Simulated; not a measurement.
## Angle-resolved view of bilayer T-SnS2

Wanted: the bands by layer, the work function or ionisation potential, and valence spectra of bilayer T-SnS2.

Program: an electronic-structure code. Level of theory: DFT, PBEsol, plane-wave PAW, default files, scalar-relativistic, in the first sound run; inputs show where later runs differ. Results are calculated unless marked as measured.

The database entry behind the starting cell differs from later determinations by our own check (c about 0.5 % short), so it need not match the best structure at ambient conditions.

## (1) The structure

Symmetry: P-3m1, No. 164, trigonal system. Conventional cell: a = 3.639 Å, b = 3.639 Å, c = 5.868 Å, α = 90.00°, β = 90.00°, γ = 120.00°. Nearest to Sn lie 6 S at 2.56 Å. Nearest to S lie 3 Sn at 2.56 Å. Farther neighbours and most contacts between anions are not listed.

Coordinates:

```cif
data_structure
_symmetry_space_group_name_H-M 'P-3m1'
_symmetry_Int_Tables_number 164
_cell_length_a 3.6390
_cell_length_b 3.6390
_cell_length_c 5.8680
_cell_angle_alpha 90.000
_cell_angle_beta 90.000
_cell_angle_gamma 120.000
_cell_volume 67.30
loop_
_atom_site_label
_atom_site_type_symbol
_atom_site_symmetry_multiplicity
_atom_site_Wyckoff_symbol
_atom_site_fract_x
_atom_site_fract_y
_atom_site_fract_z
_atom_site_occupancy
Sn1 Sn 1 a 0.00000 0.00000 0.00000 1
S1 S 2 d 0.66667 0.33333 0.75000 1
```

## (2) The crystal that the slab is cut from

The crystal itself, as given and without relaxation, is the reference for what the surface changes.

Input file input.yaml:

```yaml
crystal:
  lattice:
    - [3.639, 0.0, 0.0]
    - [-1.8195, 3.1514664444, 0.0]
    - [0.0, 0.0, 5.868]
  atoms:
    - { symbol: Sn, position: [0.0, 0.0, 0.0] }
    - { symbol: S, position: [0.6666666667, 0.3333333333, 0.75] }
    - { symbol: S, position: [0.3333333333, 0.6666666667, 0.25] }
kpoints:
  mp_grid: { grid: [6, 6, 4] }
scf:
  occupations: { method: fermi_dirac, width: 0.02 }
  n_extra_bands: 4
hamiltonian:
  xc: pbesol
  pseudopotentials: { kind: paw }
output:
  forces: true
  stress: true
```

Launch:

```console
$ dft run input.yaml --threads 4 --pin off --max-ram 10240MiB --backend cpu --events-out ev --progress --plain --runs-dir out
```

Numbers of over 12 decimals in the logs are rounded to 6 here.

The program printed:

```text
scf.n_extra_bands = 4 over 13 filled bands (N_el = 26.0): the run solves 17 bands
Engine: dft, x86_64-unknown-linux-gnu
Pseudopotentials: kind: paw
Pseudopotential: Sn, paw, valence charge 14, recommended cutoff 420 eV (normal), Sn.paw
Pseudopotential: S, paw, valence charge 6, recommended cutoff 420 eV (normal), S.paw
Functional definition: PBEsol
  exchange = pbesol_x
  correlation = pbesol_c
Crystal: 3 atoms, lattice volume = 67.295 Å³
Basis set: ecut = 420 eV, 1315 PW (Γ), exchange–correlation on 50×50×80 points (8 copies of the dense FFT grid, shifted against one another)
Bands: 17, of which v1, the nominal top of the filled ones, is band 13 counted from 1 (12 counted from 0)
Symmetry: 12 space group operations
Space group: P-3m1 (ITA 164), of the structure as read, at distance tolerance 4.1e-5 Å
k-points: 24 of 144
Non-local potential: Sn, projectors of the file, l = 0: 2, l = 1: 2, l = 2: 2, l = 3: 2
Non-local potential: S, projectors of the file, l = 0: 2, l = 1: 2, l = 2: 2
PAW form: soft (Blöchl's): semilocal exchange-correlation on the pseudo side does not see the compensation charge
PAW frozen core: Sn, regenerated for the run's functional, and the local potential with it (the file was generated under x = pbe(κ = 0.804, μ = 0.219515), c = pbe(β = 0.066725))
PAW frozen core: S, regenerated for the run's functional, and the local potential with it (the file was generated under x = pbe(κ = 0.804, μ = 0.219515), c = pbe(β = 0.066725))
PAW one-centre angular grid: Sn, 590 points (default); XC on 64 Gauss nodes
PAW one-centre angular grid: S, 110 points (default); XC on 64 Gauss nodes
Initial density: superposition of atomic densities (neutral atoms: chi_scale 0, normalization atom), corrected by the library's trained network
Initial wavefunctions: pseudopotential atomic-orbital guess
Functional: x = pbesol(κ = 0.804, μ = 0.123457), c = pbesol(β = 0.046)
SCF iter   1: F=—  HF=-7720.828932 eV  |F-HF|=—  |Δ(HF+E_count)|=         —  Δρ=4.77e-3  dr2=2.55e-2  ethr=1.77e-3  ⟨swp⟩=6.3  Hψ=2418  notcnv=0
preconditioner: auto → Resta (q_TF=auto, 2.328 Å⁻¹)  ε∞=3.1  [insulator: Δε(μ)=1.322 eV  Ē_g=16.022 eV  σ=0.020 eV  W_gap=1.00  n_scr=22 (ndim 8)  ℏωp=23.1 eV  f_vac=0.022  D(μ)=0.00/eV (n_scr^D=0)  ε∞_Penn≈3.1]
SCF iter   2: F=—  HF=-7720.820919 eV  |F-HF|=—  |Δ(HF+E_count)|=   8.01e-3  Δρ=1.78e-3  dr2=2.43e-3  ethr=9.83e-5  ⟨swp⟩=2.5  Hψ=762  notcnv=0
SCF iter   3: F=—  HF=-7720.820386 eV  |F-HF|=—  |Δ(HF+E_count)|=   5.34e-4  Δρ=4.79e-4  dr2=1.30e-4  ethr=9.34e-6  ⟨swp⟩=2.0  Hψ=816  notcnv=0
SCF iter   4: F=—  HF=-7720.820411 eV  |F-HF|=—  |Δ(HF+E_count)|=   2.51e-5  Δρ=1.88e-4  dr2=2.22e-5  ethr=5.01e-7  ⟨swp⟩=2.0  Hψ=681  notcnv=0
SCF iter   5: F=—  HF=-7720.820482 eV  |F-HF|=—  |Δ(HF+E_count)|=   7.16e-5  Δρ=2.63e-5  dr2=4.99e-7  ethr=8.55e-8  ⟨swp⟩=2.3  Hψ=548  notcnv=0
SCF iter   6: F=-7720.820483 eV  HF=-7720.820483 eV  |F-HF|=6.41e-8  |Δ(HF+E_count)|=   8.57e-7  Δρ=5.93e-6  dr2=2.35e-8  ethr=3.85e-10  ⟨swp⟩=5.0  Hψ=1520  notcnv=0
SCF 1 converged in 6 iterations: F = -7720.820483 eV  dr2 = 2.35e-8
  greatest PAW one-centre occupation: 0.994 electrons in one spin orbital (limit 2), on the Sn atom at site 0 (counted from 0), in its partial waves of l = 2
SCF converged after 6 iterations
Free energy (F): -7720.820483 eV
Harris-Foulkes:  -7720.820483 eV  (|F-HF|=6.41e-8)
Internal energy: -7720.820483 eV  (E = F + TS)
E sigma→0 (E₀):  -7720.820483 eV
Fermi energy:    7.253798 eV
--- Per-component energies (eV) ---
  E_band       = -117.888924
  E_kinetic    = 401.257741
  E_local      = -1581.106419  (includes V_loc(G=0)·N_el)
  E_nonlocal   = 29.188874
  E_hartree    = 838.428144
  E_xc         = -569.707860
  E_vxc        = -269.850749  (∫ρ·V_xc dr)
  E_paw        = -5239.631800  (= ΣΔE_a)
  E_vpaw       = -374.235616  (= ΣTr[D̂ρ^β])
  E_aug_tail   = 0.000002  (compensation charges beyond the density's cutoff)
  E_ewald      = -1599.657904
  E_core_change = 0.408738  (= ΣΔE_core)
  E_smearing   = -0.000000  (= −TS)
  E_closure    = -0.000000  (closes the sum)
  Σ components = -7720.820483   (vs F -7720.820483, Δ=0.00e0)
--- Forces (eV/Å), atoms counted from 1 ---
  atom   1  Sn     0.00000000    -0.00000000     0.00000000
  atom   2  S      0.00000000    -0.00000000    -0.09408716
  atom   3  S      0.00000000     0.00000000     0.09408716
  max |Σ_I F_I| component: 1.85e-17 eV/Å
--- Stress (GPa, compression-positive) ---
        1.181320       0.000000       0.000000
        0.000000       1.181320       0.000000
        0.000000       0.000000       1.219299
  P = ⅓ Tr σ = 1.1940 GPa (11.940 kbar)
```

Run time: 0.44 s. Hardware: 4 threads of Intel Xeon Platinum 8559C (Emerald Rapids), shared host; peak memory 0.41 GiB; 1.2 s of CPU time.

Numbers from this step:

| Property | Result |
| --- | --- |
| free energy | -7720.8205 eV |
| Fermi energy | 7.254 eV |
| gap by band count | 1.371 eV |
| symmetry operations | 12 |
| pressure | 1.194 GPa |

The run ends at a pressure of 1.19 GPa, with forces up to 0.094 eV/Å.

## (3) Relaxing the atoms

System of this step: SnS2. The cell holds 6 atoms: 4 S and 2 Sn. Cell: a = 3.639 Å, b = 3.639 Å, c = 23.802 Å, α = 90.0°, β = 90.0°, γ = 120.0°. It derives from SnS2. How the cell was made: sheets cut from a layered crystal; 2 sheets. Regions: L1, 1 atom (1 S); L2, 1 atom (1 Sn); L3, 1 atom (1 S); rest, 3 atoms (2 S and 1 Sn). Vacuum lies along c.

Levels and vacuum steps follow bond lengths, so the atoms are relaxed first. A dispersion term is on, which sets the spacing of the sheets.

Input file input.yaml:

```yaml
crystal:
  lattice:
    - [3.639, 0.0, 0.0]
    - [-1.8195, 3.151466444, 0.0]
    - [0.0, 0.0, 23.802]
  atoms:
    - { symbol: S, position: [0.333333333, 0.666666667, 0.684900429] }
    - { symbol: Sn, position: [0.0, 0.0, 0.623266952] }
    - { symbol: S, position: [0.666666667, 0.333333333, 0.561633476] }
    - { symbol: S, position: [0.333333333, 0.666666667, 0.438366524] }
    - { symbol: Sn, position: [0.0, 0.0, 0.376733048] }
    - { symbol: S, position: [0.666666667, 0.333333333, 0.315099571] }
kpoints:
  mp_grid: { grid: [6, 6, 1] }
scf:
  occupations: { method: fermi_dirac, width: 0.02 }
  n_extra_bands: 8
hamiltonian:
  xc: pbesol
  pseudopotentials: { kind: paw }
  dispersion: d3bj
output:
  forces: true
  write_potential: true
  volumetric_format: []
relax:
  f_tol: 0.03
  max_steps: 45
```

The program printed:

```text
[...]
Crystal: 6 atoms, lattice volume = 272.966 Å³
Basis set: ecut = 420 eV, 5239 PW (Γ), exchange–correlation on 50×50×320 points (8 copies of the dense FFT grid, shifted against one another)
Bands: 34, of which v1, the nominal top of the filled ones, is band 26 counted from 1 (25 counted from 0)
Symmetry: 12 space group operations
[...]
k-points: 7 of 36
[...]
SCF iter   1: F=—  HF=-15443.027978 eV  |F-HF|=—  |Δ(HF+E_count)|=         —  Δρ=3.48e-3  dr2=5.96e-2  ethr=1.77e-3  ⟨swp⟩=10.7  Hψ=1418  notcnv=0
[...]
SCF iter   6: F=-15443.010807 eV  HF=-15443.010810 eV  |F-HF|=2.32e-6  |Δ(HF+E_count)|=   4.35e-5  Δρ=2.68e-5  dr2=2.60e-6  ethr=4.33e-8  ⟨swp⟩=12.7  Hψ=2287  notcnv=0
SCF 1 converged in 6 iterations: F = -15443.010807 eV  dr2 = 2.60e-6
[...]
relax step   1: F+E_penalty+E_count = -15443.01080726 eV  Δ(F+E_penalty+E_count) = +0.000e0 eV  max|allowed force component| = 1.230e-1 eV/Å  Δτ_max = 0.0000 Å  (6 SCF iters, dr2 threshold 2.25e-5 eV, accepted)
[...]
iter 1 solved again at ethr=3.23e-4 eV; its pass at ethr=3.10e-3 eV (dr2=1.68e-1 eV) is discarded
[...]
SCF iter   7: F=-15443.029136 eV  HF=-15443.029136 eV  |F-HF|=1.18e-7  |Δ(HF+E_count)|=   3.57e-7  Δρ=9.90e-6  dr2=2.91e-7  ethr=1.82e-9  ⟨swp⟩=10.3  Hψ=1986  notcnv=0
SCF 2 converged in 7 iterations: F = -15443.029136 eV  dr2 = 2.91e-7
relax step   2: F+E_penalty+E_count = -15443.02913606 eV  Δ(F+E_penalty+E_count) = -1.833e-2 eV  max|allowed force component| = 1.503e-1 eV/Å  Δτ_max = 0.1945 Å  (7 SCF iters, dr2 threshold 9.45e-7 eV, accepted)
SCF iter   1: F=—  HF=-15443.033976 eV  |F-HF|=—  |Δ(HF+E_count)|=         —  Δρ=1.52e-3  dr2=3.73e-3  ethr=7.47e-5  ⟨swp⟩=5.3  Hψ=654  notcnv=0  defer=25
[...]
SCF iter   5: F=-15443.033007 eV  HF=-15443.033007 eV  |F-HF|=1.11e-7  |Δ(HF+E_count)|=   1.17e-6  Δρ=1.46e-5  dr2=4.69e-7  ethr=2.72e-9  ⟨swp⟩=12.6  Hψ=2018  notcnv=0
SCF 3 converged in 5 iterations: F = -15443.033007 eV  dr2 = 4.69e-7
relax step   3: F+E_penalty+E_count = -15443.03300709 eV  Δ(F+E_penalty+E_count) = -3.871e-3 eV  max|allowed force component| = 1.875e-2 eV/Å  Δτ_max = 0.0359 Å  (5 SCF iters, dr2 threshold 1.41e-6 eV, accepted)
[...]
SCF iter   3: F=-15443.033007 eV  HF=-15443.033007 eV  |F-HF|=6.20e-8  |Δ(HF+E_count)|=   3.45e-8  Δρ=3.75e-6  dr2=9.43e-8  ethr=1.92e-10  ⟨swp⟩=10.0  Hψ=1607  notcnv=0
SCF 4 converged in 3 iterations: F = -15443.033007 eV  dr2 = 9.43e-8
relax step   4: F+E_penalty+E_count = -15443.03300718 eV  Δ(F+E_penalty+E_count) = -9.308e-8 eV  max|allowed force component| = 1.878e-2 eV/Å  Δτ_max = 0.0000 Å  (3 SCF iters, accepted)
NSCF: frozen V_eff on 7 k-points
the band table was solved once a step of the walk had ended and its energy, with any forces and stress, was formed, with the checks that follow a solve (1472 applications of the Hamiltonian). They found nothing against the state; the energy, forces and stress were not computed again (output.eigenvalues in the input reference)
SCF converged after 3 iterations
Free energy (F): -15443.033007 eV
[...]
Internal energy: -15443.033007 eV  (E = F + TS)
E sigma→0 (E₀):  -15443.033007 eV
Fermi energy:    0.566653 eV
[...]
--- Forces (eV/Å), atoms counted from 1 ---
  atom   1  S      0.00000000    -0.00000000    -0.01878094
  atom   2  Sn     0.00000000     0.00000000    -0.00479353
  atom   3  S      0.00000000     0.00000000     0.01632192
  atom   4  S      0.00000000    -0.00000000    -0.01632192
  atom   5  Sn    -0.00000000    -0.00000000     0.00479353
  atom   6  S      0.00000000     0.00000000     0.01878094
  max |Σ_I F_I| component: 6.94e-18 eV/Å
--- Band table (eV; the first three rows and the last of 7) ---
  k-point 0: bands = [... 22 lower, -0.4324, -0.4324, -0.3127, -0.3127, 2.0126, 2.7853, 3.4510, 3.5120, ... 4 higher]
  k-point 1: bands = [... 22 lower, -1.2192, -0.3898, -0.2764, -0.1921, 2.5776, 2.8810, 4.3186, 4.5729, ... 4 higher]
  k-point 2: bands = [... 22 lower, -1.0396, -0.6053, -0.5331, -0.3142, 1.6547, 2.0174, 4.5591, 4.6420, ... 4 higher]
  k-point 6: bands = [... 22 lower, -1.3899, -1.3899, -0.5662, -0.5662, 1.9877, 2.7863, 5.4504, 5.4504, ... 4 higher]
--- Relaxed structure (4 steps of the walk, 4 accepted, 0 SCFs on fresh bases) ---
  F+E_penalty+E_count = -15443.03300718 eV   max|allowed force component| = 1.878e-2 eV/Å
  atoms:
    - { symbol: S, position: [0.333333, 0.666667, 0.678735] }
    - { symbol: Sn, position: [-1.5567925673421478e-18, 0, 0.616835] }
    - { symbol: S, position: [0.666667, 0.333333, 0.554969] }
    - { symbol: S, position: [0.333333, 0.666667, 0.445031] }
    - { symbol: Sn, position: [1.556792567342164e-18, 0, 0.383165] }
    - { symbol: S, position: [0.666667, 0.333333, 0.321265] }
```

The job ended after 3.1 s (4 threads; peak memory 0.67 GiB).

The steps of the relaxation:

```csv
step,energy less that of the first step (eV),largest force component (eV/Å)
1,0.0000,0.1230
2,-0.0183,0.1503
3,-0.0222,0.0188
4,-0.0222,0.0188
```

The run keeps the 12 symmetry operations that it works with, so distortions that break them were not tested.

The atoms that moved most (Å):

| atom | dx | dy | dz | length |
| --- | --- | --- | --- | --- |
| S3 | 0.000 | 0.000 | -0.159 | 0.159 |
| S4 | 0.000 | 0.000 | 0.159 | 0.159 |
| Sn5 | 0.000 | 0.000 | 0.153 | 0.153 |
| Sn2 | 0.000 | 0.000 | -0.153 | 0.153 |
| S1 | 0.000 | 0.000 | -0.147 | 0.147 |
| S6 | 0.000 | 0.000 | 0.147 | 0.147 |

The relaxed structure:

```xyz
6
Lattice="3.6390 0.0000 0.0000 -1.8195 3.1515 0.0000 0.0000 0.0000 23.8020" Properties=species:S:1:pos:R:3
S     0.0000    2.1010   16.1553
Sn    0.0000    0.0000   14.6819
S     1.8195    1.0505   13.2094
S     0.0000    2.1010   10.5926
Sn    0.0000    0.0000    9.1201
S     1.8195    1.0505    7.6467
```

A gap read on the k-mesh alone can miss the band edges.

Numbers from this step:

| Property | Result |
| --- | --- |
| free energy | -15443.0330 eV |
| Fermi energy | 0.5667 eV |
| gap on the k-mesh | 1.457 eV |
| ionisation potential, upper face | 6.662 eV |
| upper vacuum level less the lowest empty level (Kohn–Sham affinity) | 5.204 eV |
| ionisation potential, lower face | 6.662 eV |

The relaxation ends 3.7 meV an atom lower, with a largest force component of 0.019 eV/Å.

## (4) Layer-resolved bands, DOS and potential

The main run: bands along the zone's path, each state's share in the top and middle regions, the DOS and the planar potential.

Input file input.yaml:

```yaml
crystal:
  lattice:
    - [3.6389999998, 0.0, 0.0]
    - [-1.8194999999, 3.1514664442, 0.0]
    - [0.0, 0.0, 23.802]
  atoms:
    - { symbol: S, position: [0.3333333333, 0.6666666667, 0.6787352605] }
    - { symbol: Sn, position: [0.0, 0.0, 0.6168354801] }
    - { symbol: S, position: [0.6666666667, 0.3333333333, 0.5549692832] }
    - { symbol: S, position: [0.3333333333, 0.6666666667, 0.4450307168] }
    - { symbol: Sn, position: [0.0, 0.0, 0.3831645199] }
    - { symbol: S, position: [0.6666666667, 0.3333333333, 0.3212647395] }
kpoints:
  mp_grid: { grid: [12, 12, 1] }
scf:
  occupations: { method: fermi_dirac, width: 0.02 }
  n_extra_bands: 9
hamiltonian:
  xc: pbesol
  pseudopotentials: { kind: paw }
output:
  forces: true
  write_potential: true
  volumetric_format: []
  efg: { contact_densities: true }
  dos:
    projected: true
    de: 0.05
    e_range: [-30, 12]
    method: { smearing: { sigma: 0.12, scheme: gaussian } }
  eigenstates:
    kpoints:
      - [0.33333333, 0.33333333, 0.0]
      - [0.31666667, 0.31666667, 0.0]
      - [0.3, 0.3, 0.0]
      - [0.28333333, 0.28333333, 0.0]
      - [0.26666667, 0.26666667, 0.0]
      - [0.25, 0.25, 0.0]
      # [... 40 more points ...]
      - [0.36666667, 0.26666667, 0.0]
      - [0.35, 0.3, 0.0]
    e_range: [-8.0, 6.0]
    unfold:
      supercell_matrix: [[1, 0, 0], [0, 1, 0], [0, 0, 1]]
      layers:
        axis: 3
        edges: [0.153211, 0.414098, 0.414198, 0.585802, 0.585902, 0.846788]
```

The program printed:

```text
[...]
Sn: output.efg is read without spin–orbit coupling, which moves field gradients at and beside such atoms by some per cent and up to a factor of two; PAW files take it under magnetization.noncollinear and magnetization.spin_orbit
[...]
Crystal: 6 atoms, lattice volume = 272.966 Å³
Basis set: ecut = 420 eV, 5239 PW (Γ), exchange–correlation on 50×50×320 points (8 copies of the dense FFT grid, shifted against one another)
Bands: 35, of which v1, the nominal top of the filled ones, is band 26 counted from 1 (25 counted from 0)
Symmetry: 12 space group operations
[...]
k-points: 19 of 144
[...]
SCF iter   1: F=—  HF=-15441.625399 eV  |F-HF|=—  |Δ(HF+E_count)|=         —  Δρ=3.55e-3  dr2=6.47e-2  ethr=1.77e-3  ⟨swp⟩=10.5  Hψ=3967  notcnv=0  defer=1
[...]
SCF iter   8: F=-15441.607597 eV  HF=-15441.607597 eV  |F-HF|=1.89e-9  |Δ(HF+E_count)|=   1.26e-7  Δρ=2.59e-6  dr2=2.20e-8  ethr=1.92e-10  ⟨swp⟩=18.3  Hψ=6116  notcnv=0
SCF 1 converged in 8 iterations: F = -15441.607597 eV  dr2 = 2.20e-8
[...]
SCF converged after 8 iterations
Free energy (F): -15441.607597 eV
[...]
Internal energy: -15441.607597 eV  (E = F + TS)
E sigma→0 (E₀):  -15441.607597 eV
Fermi energy:    0.579884 eV
[...]
--- Forces (eV/Å), atoms counted from 1 ---
  atom   1  S     -0.00000000     0.00000000     0.04456554
  atom   2  Sn    -0.00000000    -0.00000000     0.07267758
  atom   3  S      0.00000000    -0.00000000     0.03783785
  atom   4  S      0.00000000     0.00000000    -0.03783785
  atom   5  Sn    -0.00000000     0.00000000    -0.07267758
  atom   6  S      0.00000000    -0.00000000    -0.04456554
  max |Σ_I F_I| component: 1.85e-17 eV/Å
--- PAW observables at the nuclei: V_zz in 10²¹ V/m², potentials from the cell's mean, atoms counted from 1 ---
  atom   1  S  V_zz =    -4.687077   η = 0.0000   by run symmetry: allowed
            electrostatic potential = -1626.628605 V   contact ρ = 19704.574414 e/Å³
  atom   2  Sn V_zz =    +0.731625   η = 0.0000   by run symmetry: allowed
            electrostatic potential = -8162.122354 V   contact ρ = 1234523.915559 e/Å³
  atom   3  S  V_zz =    -4.173233   η = 0.0000   by run symmetry: allowed
            electrostatic potential = -1626.582629 V   contact ρ = 19705.154408 e/Å³
  atom   4  S  V_zz =    -4.173233   η = 0.0000   by run symmetry: allowed
            electrostatic potential = -1626.582629 V   contact ρ = 19705.154408 e/Å³
  atom   5  Sn V_zz =    +0.731625   η = 0.0000   by run symmetry: allowed
            electrostatic potential = -8162.122354 V   contact ρ = 1234523.915559 e/Å³
  atom   6  S  V_zz =    -4.687077   η = 0.0000   by run symmetry: allowed
            electrostatic potential = -1626.628605 V   contact ρ = 19704.574414 e/Å³
--- Band table (eV; the first three rows and the last of 19) ---
  k-point 0: bands = [... 22 lower, -0.4362, -0.4362, -0.3168, -0.3168, 2.0100, 2.7827, 3.4487, 3.5099, ... 5 higher]
  k-point 1: bands = [... 22 lower, -0.6450, -0.3806, -0.3410, -0.2381, 2.4136, 2.8529, 3.8509, 3.9355, ... 5 higher]
  k-point 2: bands = [... 22 lower, -1.2224, -0.3938, -0.2799, -0.1962, 2.5748, 2.8781, 4.3164, 4.5705, ... 5 higher]
  k-point 18: bands = [... 22 lower, -1.3932, -1.3932, -0.5698, -0.5698, 1.9848, 2.7832, 5.4480, 5.4480, ... 5 higher]
```

It took 5.7 s on 4 threads; peak memory 0.79 GiB; 20 s of CPU time.

Numbers from this step:

```yaml
free_energy: -15441.6076 eV
fermi_energy: 0.5799 eV
gap_on_the_k_mesh: 1.440 eV
zero_of_energy: valence-band maximum
share_of_occupied_states_in_no_projected_shell: 0.0057 of the occupied states in the window
ionisation_potential_upper_face: 6.623 eV
upper_vacuum_level_less_the_lowest_empty_level_kohn_sham_affinity: 5.209 eV
ionisation_potential_lower_face: 6.623 eV
gap_on_the_path: 1.415 eV
```

A(k,E), total over k along the path and E. Zero: valence-band maximum.

Ten even steps from '0' (0.09 eV⁻¹) to '9' (6.13 eV⁻¹), each cell a mean:
```
222234434422222355444455545322
222233454456666521111111133222
000000013421212233333332320000
000000000132123210000111000000
000000000012331100000000000000
111222333332222322100000000111
112211100012221012221000012211
000000000000000000012322321000
000000000000000000000011100000
000000000011111100000000000000
222222223468986555443222221222
333323466669998522344555554333
332234543573236774211111123333
001233224521112335554332211000
012321244100000122234455533210
333333431000000012211111133333
654333200000000001221000002456
333321000000000000012222222333
000000001111111111000112211000
000000232111111122210000000000
000023100000000000122000000000
112320000000000000001322222111
```
Columns: k along the path (Å⁻¹) from 0 to 2.72; rows upwards: E (eV) from -6.96 to 6.19.

[end of part 1 of 3]

[Logs are printed without paths, hosts, clocks, repeated set-up lines and the standing remarks that a program may print on its own settings, such as how far it seeks lower states.]

[Hosts, paths, dates, database ids (printed as entryN), source tags and the programs' standing remarks are cut or masked in the printed files.]

[Maps of the electrostatic potential energy from the program leave out the sawtooth potential of an applied field or a dipole correction, so their vacuum need not be flat; work functions include it.]
